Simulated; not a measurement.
# BP (F-43m): Tl_B, q = −1

Wanted: the geometry of Tl_B at charge −1 in BP (F-43m), and the states that it brings. We take a cell of 54 host atoms with 1 B taken out and 1 Tl put in.

Calculated with an electronic-structure code; plane-wave PAW DFT, r2SCAN; relaxation and single points of a defect supercell at fixed charge in a uniform background.

## Step 1: Starting point

The cell holds 54 atoms: 26 B, 27 P and 1 Tl. Its edges and angles: a = 9.623 Å, b = 9.623 Å, c = 9.623 Å, α = 60.0°, β = 60.0°, γ = 60.0°. It derives from BP (space group F-43m). Nearest the centre at fractional (0.667, 0.333, 0.667): Tl47 at 0.00 Å, P22 at 1.96 Å, P40 at 1.96 Å, P24 at 1.96 Å, P28 at 1.96 Å, B41 at 3.21 Å, B35 at 3.21 Å, B29 at 3.21 Å. The cell carries charge −1.

Screening for the image-charge correction: ε∞ = 9.31, ε0 = 9.42, computed on the host (DFPT, PBEsol, on the r2SCAN cell), and a cell off the functional's own equilibrium shifts the ionic part.

The cell's shortest repeat is 9.6 Å.

The run is spin-polarised, with the moment locked to 1 μB.

## Step 2: Geometry, r2SCAN

Each atom starts 0.05 Å or so off its site in a random direction: a symmetric start keeps its symmetry, and would miss off-centre moves and Jahn–Teller distortions. Forces are taken on a 2×2×2 shifted mesh. The cell holds 1 electron more than the neutral one, with a uniform background that keeps it neutral on the whole. The electron count is odd, so at least one spin is unpaired; this run locks the moment at 1 μB.

File qm1_M1.relax/input.yaml:

```yaml
crystal:
  lattice:
    - [0.0, 6.80455623, 6.80455623]
    - [6.80455623, 0.0, 6.80455623]
    - [6.80455623, 6.80455623, 0.0]
  atoms:
    - { symbol: B, position: [0.0, 0.0, 0.0] }
    - { symbol: P, position: [0.25, 0.25, 0.25] }
    - { symbol: B, position: [0.0, 0.0, 0.33333333] }
    - { symbol: P, position: [0.25, 0.25, 0.58333333] }
    - { symbol: B, position: [0.0, 0.0, 0.66666667] }
    - { symbol: P, position: [0.25, 0.25, 0.91666667] }
    - { symbol: B, position: [0.0, 0.33333333, 0.0] }
    - { symbol: P, position: [0.25, 0.58333333, 0.25] }
    - { symbol: B, position: [0.0, 0.33333333, 0.33333333] }
    - { symbol: P, position: [0.25, 0.58333333, 0.58333333] }
    - { symbol: B, position: [0.0, 0.33333333, 0.66666667] }
    - { symbol: P, position: [0.25, 0.58333333, 0.91666667] }
    - { symbol: B, position: [0.0, 0.66666667, 0.0] }
    - { symbol: P, position: [0.25, 0.91666667, 0.25] }
    - { symbol: B, position: [0.0, 0.66666667, 0.33333333] }
    - { symbol: P, position: [0.25, 0.91666667, 0.58333333] }
    - { symbol: B, position: [0.0, 0.66666667, 0.66666667] }
    - { symbol: P, position: [0.25, 0.91666667, 0.91666667] }
    - { symbol: B, position: [0.33333333, 0.0, 0.0] }
    - { symbol: P, position: [0.58333333, 0.25, 0.25] }
    - { symbol: B, position: [0.33333333, 0.0, 0.33333333] }
    - { symbol: P, position: [0.58333333, 0.25, 0.58333333] }
    - { symbol: B, position: [0.33333333, 0.0, 0.66666667] }
    - { symbol: P, position: [0.58333333, 0.25, 0.91666667] }
    - { symbol: B, position: [0.33333333, 0.33333333, 0.0] }
    - { symbol: P, position: [0.58333333, 0.58333333, 0.25] }
    - { symbol: B, position: [0.33333333, 0.33333333, 0.33333333] }
    - { symbol: P, position: [0.58333333, 0.58333333, 0.58333333] }
    - { symbol: B, position: [0.33333333, 0.33333333, 0.66666667] }
    - { symbol: P, position: [0.58333333, 0.58333333, 0.91666667] }
    - { symbol: B, position: [0.33333333, 0.66666667, 0.0] }
    - { symbol: P, position: [0.58333333, 0.91666667, 0.25] }
    - { symbol: B, position: [0.33333333, 0.66666667, 0.33333333] }
    - { symbol: P, position: [0.58333333, 0.91666667, 0.58333333] }
    - { symbol: B, position: [0.33333333, 0.66666667, 0.66666667] }
    - { symbol: P, position: [0.58333333, 0.91666667, 0.91666667] }
    - { symbol: B, position: [0.66666667, 0.0, 0.0] }
    - { symbol: P, position: [0.91666667, 0.25, 0.25] }
    - { symbol: B, position: [0.66666667, 0.0, 0.33333333] }
    - { symbol: P, position: [0.91666667, 0.25, 0.58333333] }
    - { symbol: B, position: [0.66666667, 0.0, 0.66666667] }
    - { symbol: P, position: [0.91666667, 0.25, 0.91666667] }
    - { symbol: B, position: [0.66666667, 0.33333333, 0.0] }
    - { symbol: P, position: [0.91666667, 0.58333333, 0.25] }
    - { symbol: B, position: [0.66666667, 0.33333333, 0.33333333] }
    - { symbol: P, position: [0.91666667, 0.58333333, 0.58333333] }
    - { symbol: Tl, position: [0.66666667, 0.33333333, 0.66666667] }
    - { symbol: P, position: [0.91666667, 0.58333333, 0.91666667] }
    - { symbol: B, position: [0.66666667, 0.66666667, 0.0] }
    - { symbol: P, position: [0.91666667, 0.91666667, 0.25] }
    - { symbol: B, position: [0.66666667, 0.66666667, 0.33333333] }
    - { symbol: P, position: [0.91666667, 0.91666667, 0.58333333] }
    - { symbol: B, position: [0.66666667, 0.66666667, 0.66666667] }
    - { symbol: P, position: [0.91666667, 0.91666667, 0.91666667] }
  host:
    repeats: [3, 3, 3]
    atoms:
      - { symbol: B, position: [0.0, 0.0, 0.0] }
      - { symbol: P, position: [0.75, 0.75, 0.75] }
total_charge: -1
basis:
  ecutwfc: 500
  xc_grid: 2
hamiltonian:
  xc: r2scan
  pseudopotentials: { kind: paw, paw: { folder: soft_1 } }
kpoints:
  mp_grid: { grid: [2, 2, 2], shift: [0.5, 0.5, 0.5] }
magnetization:
  spin_polarized: true
  initial_magnetization: 1
  spin_locking: { lock_magnetization: hard }
scf:
  occupations: { method: fixed }
  max_iter: 100
output:
  forces: true
  charged_corrections:
    epsilon: 9.31
    static_epsilon: 9.42
    defect_position: [0.666667, 0.333333, 0.666667]
relax:
  f_tol: 0.02
  max_steps: 80
  random_displacement: { amplitude: 0.05, seed: 8992 }
checkpoint:
  write: "../qm1_M1.relax.run"
  compress: false
  write_wavefunctions: true
  write_every: 100000
```

The run is started by

```sh
dft run input.yaml --threads 4 --pin off --max-ram 7536MiB --backend cpu --events-out ev --progress --plain --runs-dir out
```

Numbers of over 12 decimals in the logs are rounded to 6 here.

Output:

```text
[... repeated set-up lines and file paths are left out, and long positions are rounded to six places ...]
Warning: This run holds its total moment fixed (magnetization.spin_locking.lock_magnetization: hard) and mixes its density by anderson or broyden (scf.mixing.algorithm, typed or taken by auto). [...]
Engine: dft, aarch64-unknown-linux-gnu
Pseudopotentials: kind: paw
Pseudopotential: B, paw, valence charge 3, recommended cutoff 500 eV (meta_gga), soft_1/B.paw
Pseudopotential: P, paw, valence charge 5, recommended cutoff 500 eV (meta_gga), soft_1/P.paw
Pseudopotential: Tl, paw, valence charge 13, recommended cutoff 500 eV (meta_gga), soft_1/Tl.paw
Functional definition: r2SCAN
  parameter k0 = 0.174
  parameter k1 = 0.065
  parameter a1 = 4.9479
  exchange = r2scan_x(k0 = k0, k1 = k1, a1 = a1)
  correlation = r2scan_c
Crystal: 54 atoms, lattice volume = 630.129 Å³
Basis set: ecut = 500 eV, 16049 PW (Γ), exchange–correlation on 144×144×144 points (8 copies of the dense FFT grid, shifted against one another)
Bands: 168, of which v1, the nominal top of the filled ones, is band 114 counted from 1 (113 counted from 0)
Symmetry: 1 space group operations
k-points: 4 of 8 (time reversal used)
Non-local potential: B, projectors of the file, l = 0: 2, l = 1: 2, l = 2: 1
Non-local potential: P, projectors of the file, l = 0: 2, l = 1: 2, l = 2: 1
Non-local potential: Tl, projectors of the file, l = 0: 2, l = 1: 2, l = 2: 2, l = 3: 1
PAW form: soft (Blöchl's): semilocal exchange-correlation on the pseudo side does not see the compensation charge
PAW frozen core: B, regenerated for the run's functional (the file was generated under x = pbe(κ = 0.804, μ = 0.219515), c = pbe(β = 0.066725))
PAW frozen core: P, regenerated for the run's functional (the file was generated under x = pbe(κ = 0.804, μ = 0.219515), c = pbe(β = 0.066725))
PAW frozen core: Tl, regenerated for the run's functional (the file was generated under x = pbe(κ = 0.804, μ = 0.219515), c = pbe(β = 0.066725))
PAW one-centre angular grid: B, 302 points (default); XC on 223 of its mesh's 2233 points in the sphere
PAW one-centre angular grid: P, 302 points (default); XC on 160 Gauss nodes
PAW one-centre angular grid: Tl, 590 points (default); XC on 160 Gauss nodes
Initial density: superposition of atomic densities (chi_scale 0.1, normalization cell, long waves kept (reshape's long-wave potential 0.14 eV rms))
Starting moments: Σ|m| = 1 μB on 54 of 54 sites
Initial wavefunctions: pseudopotential atomic-orbital guess
Functional: x = r2scan, c = r2scan; τ floored in thin density (d = 2e-4 eV/Å³)
SCF iter   1: F=—  HF=-36035.778284 eV  |F-HF|=—  |Δ(HF+E_count)|=         —  Δρ=4.23e-2 (↑4.18e-2 ↓4.23e-2)  dr2=4.82e1  dr2_τ=1.44e0  dr2_m=1.82e-3  M=1.000 μB ∫|m|=1.000 μB  β_m=1.20  ethr=3.10e-3  ⟨swp⟩=7.1  Hψ=5386  notcnv=0  defer=394
preconditioner: auto → Resta (q_TF=auto, 2.301 Å⁻¹)  ε∞=4.4  [insulator: Δε(μ)=0.013 eV  Ē_g=12.131 eV  n_scr=136 (ndim 8)  ℏωp=22.3 eV  f_vac=0.000  ε∞_Penn≈4.4]
spin=Collinear: Resta preconditioning applied to the charge; magnetization (m = ρ↑ − ρ↓) channel mixes plain (no charge-response kernel on spin).
SCF iter   2: F=—  HF=-36029.678809 eV  |F-HF|=—  |Δ(HF+E_count)|=    6.10e0  Δρ=2.92e-2 (↑2.91e-2 ↓2.92e-2)  dr2=2.18e1  dr2_τ=4.76e-2  dr2_m=6.76e-5  M=1.000 μB ∫|m|=1.006 μB  β_m=1.20  ethr=3.10e-3  ⟨swp⟩=2.4  Hψ=2113  notcnv=0  defer=399  κ⁻¹=1.0e0(r=1)
SCF iter   3: F=—  HF=-36026.465479 eV  |F-HF|=—  |Δ(HF+E_count)|=    3.21e0  Δρ=1.03e-2 (↑1.03e-2 ↓1.03e-2)  dr2=2.41e0  dr2_τ=9.72e-3  dr2_m=4.73e-5  M=1.000 μB ∫|m|=1.019 μB  β_m=1.20  ethr=3.10e-3  ⟨swp⟩=3.0  Hψ=1944  notcnv=0  defer=403  κ⁻¹=6.4e-2(r=2)
SCF iter   4: F=—  HF=-36026.373758 eV  |F-HF|=—  |Δ(HF+E_count)|=   9.17e-2  Δρ=5.10e-3 (↑5.07e-3 ↓5.10e-3)  dr2=6.71e-1  dr2_τ=2.00e-3  dr2_m=7.56e-6  M=1.000 μB ∫|m|=1.017 μB  β_m=1.20  ethr=1.06e-3  ⟨swp⟩=3.0  Hψ=2069  notcnv=0  defer=412  κ⁻¹=6.8e-3(r=3)
SCF iter   5: F=—  HF=-36026.346642 eV  |F-HF|=—  |Δ(HF+E_count)|=   2.71e-2  Δρ=9.33e-4 (↑9.33e-4 ↓9.31e-4)  dr2=1.55e-2  dr2_τ=4.60e-4  dr2_m=1.97e-5  M=1.000 μB ∫|m|=1.018 μB  β_m=1.20  ethr=2.96e-4  ⟨swp⟩=4.0  Hψ=2118  notcnv=0  defer=419  κ⁻¹=1.1e-4(r=4)
SCF iter   6: F=—  HF=-36026.349184 eV  |F-HF|=—  |Δ(HF+E_count)|=   2.54e-3  Δρ=6.86e-4 (↑6.86e-4 ↓6.83e-4)  dr2=6.06e-3  dr2_τ=1.44e-4  dr2_m=3.71e-6  M=1.000 μB ∫|m|=1.018 μB  β_m=1.20  ethr=6.84e-6  ⟨swp⟩=3.6  Hψ=2075  notcnv=0  defer=420  κ⁻¹=7.1e-5(r=5)
SCF iter   7: F=—  HF=-36026.351875 eV  |F-HF|=—  |Δ(HF+E_count)|=   2.69e-3  Δρ=1.87e-4 (↑1.87e-4 ↓1.84e-4)  dr2=5.55e-4  dr2_τ=9.63e-6  dr2_m=3.17e-6  M=1.000 μB ∫|m|=1.017 μB  β_m=1.20  ethr=2.67e-6  ⟨swp⟩=2.5  Hψ=2158  notcnv=0  defer=418  κ⁻¹=9.7e-6(r=6)
SCF iter   8: F=—  HF=-36026.352080 eV  |F-HF|=—  |Δ(HF+E_count)|=   2.05e-4  Δρ=8.54e-5 (↑8.54e-5 ↓8.50e-5)  dr2=1.38e-4  dr2_τ=7.91e-7  dr2_m=4.66e-7  M=1.000 μB ∫|m|=1.017 μB  β_m=1.20  ethr=2.44e-7  ⟨swp⟩=2.9  Hψ=2138  notcnv=0  defer=420  κ⁻¹=4.8e-6(r=7)
SCF iter   9: F=—  HF=-36026.352130 eV  |F-HF|=—  |Δ(HF+E_count)|=   5.07e-5  Δρ=1.77e-5 (↑1.77e-5 ↓1.66e-5)  dr2=4.27e-6  dr2_τ=1.97e-7  dr2_m=2.04e-7  M=1.000 μB ∫|m|=1.016 μB  β_m=1.20  ethr=4.41e-9  ⟨swp⟩=4.5  Hψ=5124  notcnv=0  κ⁻¹=2.4e-7(r=8)
SCF iter  10: F=-36026.352126 eV  HF=-36026.352129 eV  |F-HF|=2.46e-6  |Δ(HF+E_count)|=   1.53e-6  Δρ=1.04e-5 (↑9.99e-6 ↓1.04e-5)  dr2=1.61e-6  dr2_τ=1.04e-7  dr2_m=1.63e-8  M=1.000 μB ∫|m|=1.016 μB  ethr=1.88e-9  ⟨swp⟩=3.2  Hψ=3190  notcnv=0
SCF 1 converged in 10 iterations: F = -36026.352126 eV  dr2 = 1.61e-6
  greatest PAW one-centre occupation: 0.955 electrons in one spin orbital (limit 2), on the Tl atom at site 46 (counted from 0), in its partial waves of l = 2
relax step   1: F+E_penalty+E_count = -36026.35212649 eV  Δ(F+E_penalty+E_count) = +0.000e0 eV  max|allowed force component| = 1.264e1 eV/Å  Δτ_max = 0.0000 Å  (10 SCF iters, dr2 threshold 1.00e-5 eV, accepted)
[... the SCF cycles and remarks between the steps are left out from here to the last step ...]
relax step   2: F+E_penalty+E_count = -36033.77610767 eV  Δ(F+E_penalty+E_count) = -7.424e0 eV  max|allowed force component| = 4.044e0 eV/Å  Δτ_max = 0.1949 Å  (6 SCF iters, dr2 threshold 1.00e-4 eV, accepted)
relax step   3: F+E_penalty+E_count = -36036.53279081 eV  Δ(F+E_penalty+E_count) = -2.757e0 eV  max|allowed force component| = 2.402e-1 eV/Å  Δτ_max = 0.1926 Å  (8 SCF iters, dr2 threshold 1.00e-4 eV, accepted)
relax step   4: F+E_penalty+E_count = -36036.56427009 eV  Δ(F+E_penalty+E_count) = -3.148e-2 eV  max|allowed force component| = 1.158e-1 eV/Å  Δτ_max = 0.0233 Å  (8 SCF iters, dr2 threshold 3.61e-6 eV, accepted)
relax step   5: F+E_penalty+E_count = -36036.56648638 eV  Δ(F+E_penalty+E_count) = -2.216e-3 eV  max|allowed force component| = 2.038e-2 eV/Å  Δτ_max = 0.0050 Å  (6 SCF iters, dr2 threshold 8.39e-7 eV, accepted)
SCF iter   1: F=—  HF=-36036.566722 eV  |F-HF|=—  |Δ(HF+E_count)|=         —  Δρ=4.58e-5 (↑4.48e-5 ↓4.58e-5)  dr2=4.95e-5  dr2_τ=3.75e-5  dr2_m=4.98e-8  M=1.000 μB ∫|m|=1.023 μB  β_m=1.20  ethr=2.65e-7  ⟨swp⟩=5.0  Hψ=2795  notcnv=0  defer=419
SCF iter   2: F=—  HF=-36036.566625 eV  |F-HF|=—  |Δ(HF+E_count)|=   9.68e-5  Δρ=3.39e-5 (↑3.38e-5 ↓3.39e-5)  dr2=2.19e-5  dr2_τ=4.73e-8  dr2_m=2.19e-9  M=1.000 μB ∫|m|=1.023 μB  β_m=1.20  ethr=2.18e-8  ⟨swp⟩=3.0  Hψ=2292  notcnv=0  defer=419  κ⁻¹=1.0e0(r=1)
SCF iter   3: F=—  HF=-36036.566624 eV  |F-HF|=—  |Δ(HF+E_count)|=   1.16e-6  Δρ=2.05e-5 (↑2.04e-5 ↓2.05e-5)  dr2=6.80e-6  dr2_τ=2.25e-8  dr2_m=3.66e-10  M=1.000 μB ∫|m|=1.023 μB  β_m=1.20  ethr=9.63e-9  ⟨swp⟩=2.0  Hψ=1109  notcnv=0  defer=419  κ⁻¹=9.3e-2(r=2)
SCF iter   4: F=—  HF=-36036.566624 eV  |F-HF|=—  |Δ(HF+E_count)|=   1.96e-7  Δρ=5.78e-6 (↑5.78e-6 ↓5.77e-6)  dr2=7.31e-7  dr2_τ=1.54e-9  dr2_m=3.65e-10  M=1.000 μB ∫|m|=1.023 μB  β_m=1.20  ethr=2.99e-9  ⟨swp⟩=2.8  Hψ=1885  notcnv=0  defer=419  κ⁻¹=1.8e-3(r=3)
SCF iter   5: F=—  HF=-36036.566624 eV  |F-HF|=—  |Δ(HF+E_count)|=   5.58e-8  Δρ=2.19e-6 (↑2.12e-6 ↓2.19e-6)  dr2=7.79e-8  dr2_τ=6.52e-10  dr2_m=5.37e-10  M=1.000 μB ∫|m|=1.023 μB  β_m=1.20  ethr=4.41e-11  ⟨swp⟩=3.0  Hψ=4560  notcnv=0  κ⁻¹=6.4e-4(r=4)
SCF iter   6: F=-36036.566624 eV  HF=-36036.566624 eV  |F-HF|=4.44e-10  |Δ(HF+E_count)|=   2.68e-8  Δρ=7.89e-7 (↑7.89e-7 ↓7.80e-7)  dr2=1.54e-8  dr2_τ=5.36e-11  dr2_m=2.35e-11  M=1.000 μB ∫|m|=1.023 μB  ethr=3.43e-11  ⟨swp⟩=4.0  Hψ=3161  notcnv=0
SCF 6 converged in 6 iterations: F = -36036.566624 eV  dr2 = 1.54e-8
relax step   6: F+E_penalty+E_count = -36036.56662444 eV  Δ(F+E_penalty+E_count) = -1.381e-4 eV  max|allowed force component| = 9.908e-3 eV/Å  Δτ_max = 0.0026 Å  (6 SCF iters, accepted)
NSCF: frozen V_eff on 4 k-points
the band table was solved once a step of the walk had ended and its energy, with any forces and stress, was formed, with the checks that follow a solve (8214 applications of the Hamiltonian). They found nothing against the state; [...]
iter 1 solved again at ethr=6.83e-12 eV; its pass at ethr=3.10e-3 eV (dr2=1.55e-8 eV) is discarded
SCF iter   1: F=—  HF=-36036.566624 eV  |F-HF|=—  |Δ(HF+E_count)|=         —  Δρ=7.90e-7 (↑7.90e-7 ↓7.81e-7)  dr2=1.55e-8  dr2_τ=5.37e-11  dr2_m=2.38e-11  M=1.000 μB ∫|m|=1.023 μB  β_m=1.20  ethr=6.83e-12  ⟨swp⟩=1.0  Hψ=3760  notcnv=0
SCF iter   2: F=-36036.566624 eV  HF=-36036.566624 eV  |F-HF|=1.22e-9  |Δ(HF+E_count)|=   1.34e-9  Δρ=5.91e-7 (↑5.91e-7 ↓5.90e-7)  dr2=8.48e-9  dr2_τ=3.00e-11  dr2_m=1.52e-12  M=1.000 μB ∫|m|=1.023 μB  ethr=6.82e-12  ⟨swp⟩=2.2  Hψ=2286  notcnv=0
SCF 7 converged in 2 iterations: F = -36036.566624 eV  dr2 = 8.48e-9
NSCF: frozen V_eff on 4 k-points
the band table was solved once a step of the walk had ended and its energy, with any forces and stress, was formed, with the checks that follow a solve (4966 applications of the Hamiltonian). They found nothing against the state; [...]
SCF converged after 2 iterations
Stability not checked: this state was not tested for a lower state beside it, because the mixer in use, unlike msr1, does not test its closes by its own steps (another_mixer; see scf.mixing.algorithm and scf.lower_state_search)
Magnetization: 1.0000 μB (114.0000 up, 113.0000 down)
Absolute magnetization: 1.0228 μB (∫|ρ↑−ρ↓|, with the PAW one-centre terms)
Spin contamination: 0.0007 ħ² per cell (⟨S²⟩ above its minimum at these occupations)
Per-site moments (μB) at R_I (Å): [(0.00630822, 0.808349), (0.00431732, 0.787301), (0.00670657, 0.809157), [... 51 left out ...]
Free energy (F): -36036.566624 eV
Harris-Foulkes:  -36036.566624 eV  (|F-HF|=1.22e-9)
Internal energy: -36036.566624 eV  (E = F + TS)
E sigma→0 (E₀):  -36036.566624 eV
Fermi energy:    11.302086 (↑ 11.302086, ↓ 10.001086) eV
--- Per-component energies (eV) ---
  E_band       = 592.272311
  E_kinetic    = 3533.420425
  E_local      = -2645.208852  (includes V_loc(G=0)·N_el)
  E_nonlocal   = 1363.364927
  E_hartree    = 896.031534
  E_xc         = -2905.761166
  E_vxc        = -3069.247690  (∫ρ·V_xc dr)
  E_paw        = -27568.925511  (= ΣΔE_a)
  E_vpaw       = -524.922982  (= ΣTr[D̂ρ^β])
  E_aug_tail   = -0.000009  (compensation charges beyond the density's cutoff)
  E_vtau       = 142.804106  (kinetic-family band-sum trace: ∫τ·v_τ [+ j·A + Jᵃ·Aᵃ] dr)
  E_ewald      = -8707.595287
  E_core_change = -1.892685  (= ΣΔE_core)
  E_smearing   = -0.000000  (= −TS)
  E_closure    = -0.000000  (closes the sum)
  E_deformation_potential = -16.757567  (in the stress; not in F)
  Σ components = -36036.566624   (vs F -36036.566624, Δ=0.00e0)
--- Forces (eV/Å), atoms counted from 1 ---
  atom   1  B      0.00030260    -0.00014823    -0.00055069
  atom   2  P     -0.00099159    -0.00326744     0.00129849
  [... 19 atoms left out ...]
  atom  22  P      0.00113877     0.00103820     0.00131460
  [... 1 atom left out ...]
  atom  24  P      0.00391583     0.00326615    -0.00070225
  atom  25  B     -0.00017171     0.00087856     0.00091948
  [... 2 atoms left out ...]
  atom  28  P      0.00398569    -0.00005846     0.00221168
  atom  29  B      0.00277121    -0.00036714    -0.00026852
  [... 5 atoms left out ...]
  atom  35  B     -0.00041950     0.00084514     0.00166889
  [... 4 atoms left out ...]
  atom  40  P     -0.00080288     0.00452798     0.00375432
  atom  41  B     -0.00023772     0.00221734    -0.00032720
  [... 3 atoms left out ...]
  atom  45  B     -0.00009210    -0.00025932     0.00180249
  [... 1 atom left out ...]
  atom  47  Tl    -0.00671920    -0.00988335    -0.00924250
  [... 7 atoms left out ...]
  max |Σ_I F_I| component: 1.33e-3 eV/Å
--- Charged-cell corrections in eV (Makov–Payne, q = -1.000 e, ε = 9.420) ---
  F (periodic)     = -36036.566624  (uncorrected; the corrections below are reported, never added to it)
  E_corr1          = +0.257494  (monopole, q²α_M/2εL)
  F Makov-Payne    = -36036.309130  (F + E_corr1; no measured alignment; for a localised charge, not one spread in a band: unchecked)
  no potential alignment in this run, which stands beside a crystal: run the host's input off dft write-host-input, and read the two finished runs by dft place-levels (neither reads a slab, a wire or a sheet, whose cell leaves a vacuum)
--- Band table (eV; the first three rows and the last of 8) ---
  k-point 0 ↑: bands = ["-6.6401", "-5.6289", "-5.0665", "-5.0662", [... 160 left out ...] "16.1939", "16.2133", "16.2133", "17.0767"]
  k-point 1 ↑: bands = ["-6.3011", "-5.9510", "-5.6060", "-5.3309", [... 160 left out ...] "16.1512", "16.1931", "16.2335", "16.2434"]
  [... further k-points left out ...]
--- Relaxed structure (6 steps of the walk, 6 accepted, 0 SCFs on fresh bases) ---
  F+E_penalty+E_count = -36036.56662444 eV   max|allowed force component| = 9.908e-3 eV/Å
  atoms:
    - { symbol: B, position: [0.000330, -0.000417, 0.000272] }
    - { symbol: P, position: [0.248563, 0.251289, 0.248516] }
    [... 19 atoms left out ...]
    - { symbol: P, position: [0.568210, 0.234840, 0.568157] }
    [... 1 atom left out ...]
    - { symbol: P, position: [0.568356, 0.234980, 0.961552] }
    - { symbol: B, position: [0.327855, 0.333253, 0.005603] }
    [... 2 atoms left out ...]
    - { symbol: P, position: [0.568352, 0.628252, 0.568287] }
    - { symbol: B, position: [0.328029, 0.333071, 0.666389] }
    [... 5 atoms left out ...]
    - { symbol: B, position: [0.327850, 0.672281, 0.666577] }
    [... 4 atoms left out ...]
    - { symbol: P, position: [0.961618, 0.234980, 0.568292] }
    - { symbol: B, position: [0.666446, -0.005342, 0.666392] }
    [... 3 atoms left out ...]
    - { symbol: B, position: [0.666452, 0.333074, 0.327972] }
    [... 1 atom left out ...]
    - { symbol: Tl, position: [0.666586, 0.333199, 0.666504] }
    [... 7 atoms left out ...]
```

Wall time 11 min (4 threads of Arm Neoverse N1, shared host); peak memory 3.7 GiB.

The steps of the relaxation:

```tsv
step	energy less that of the first step (eV)	largest force component (eV/Å)
1	0.0000	12.6428
2	-7.4240	4.0443
3	-10.1807	0.2402
4	-10.2121	0.1158
5	-10.2144	0.0204
6	-10.2145	0.0099
```

The atoms that moved most (Å, from the sites as typed, ahead of the random displacement, the mean shift of all atoms taken out):

```tsv
atom	dx	dy	dz	length
P22	-0.205	-0.205	-0.205	0.355
P28	0.205	-0.203	0.205	0.354
P40	-0.203	0.205	0.205	0.354
P24	0.205	0.205	-0.203	0.354
B53	0.039	0.000	0.039	0.055
B11	0.000	0.039	0.039	0.055
B43	0.039	0.039	0.000	0.055
B51	0.002	-0.037	0.039	0.054
```

The largest force component ends at 0.0099 eV/Å, within the tolerance of 0.02 eV/Å. The energy fell by 10.21 eV, counted from the randomly displaced start.

Neighbours of Tl47 at the end:

```tsv
atom	distance (Å)
P40	2.318
P24	2.318
P28	2.318
P22	2.319
B45	3.259
B41	3.259
B29	3.259
B9	3.261
B5	3.261
B51	3.261
B37	3.261
B35	3.261
B25	3.261
B11	3.263
B53	3.263
B43	3.263
```

(Part 1 of 2 ends here.)

[Logs are printed without paths, hosts, clocks, repeated set-up lines and the standing remarks that a program may print on its own settings, such as how far it seeks lower states.]

[Hosts, paths, dates, database ids (printed as entryN), source tags and the programs' standing remarks are cut or masked in the printed files.]

[A defect's name tells the site on which it was built; relaxed atoms can leave that site.]

[For some hosts the program warned that the k-mesh of the response run may be too coarse for force constants and the static dielectric constant; such warnings are not shown here.]
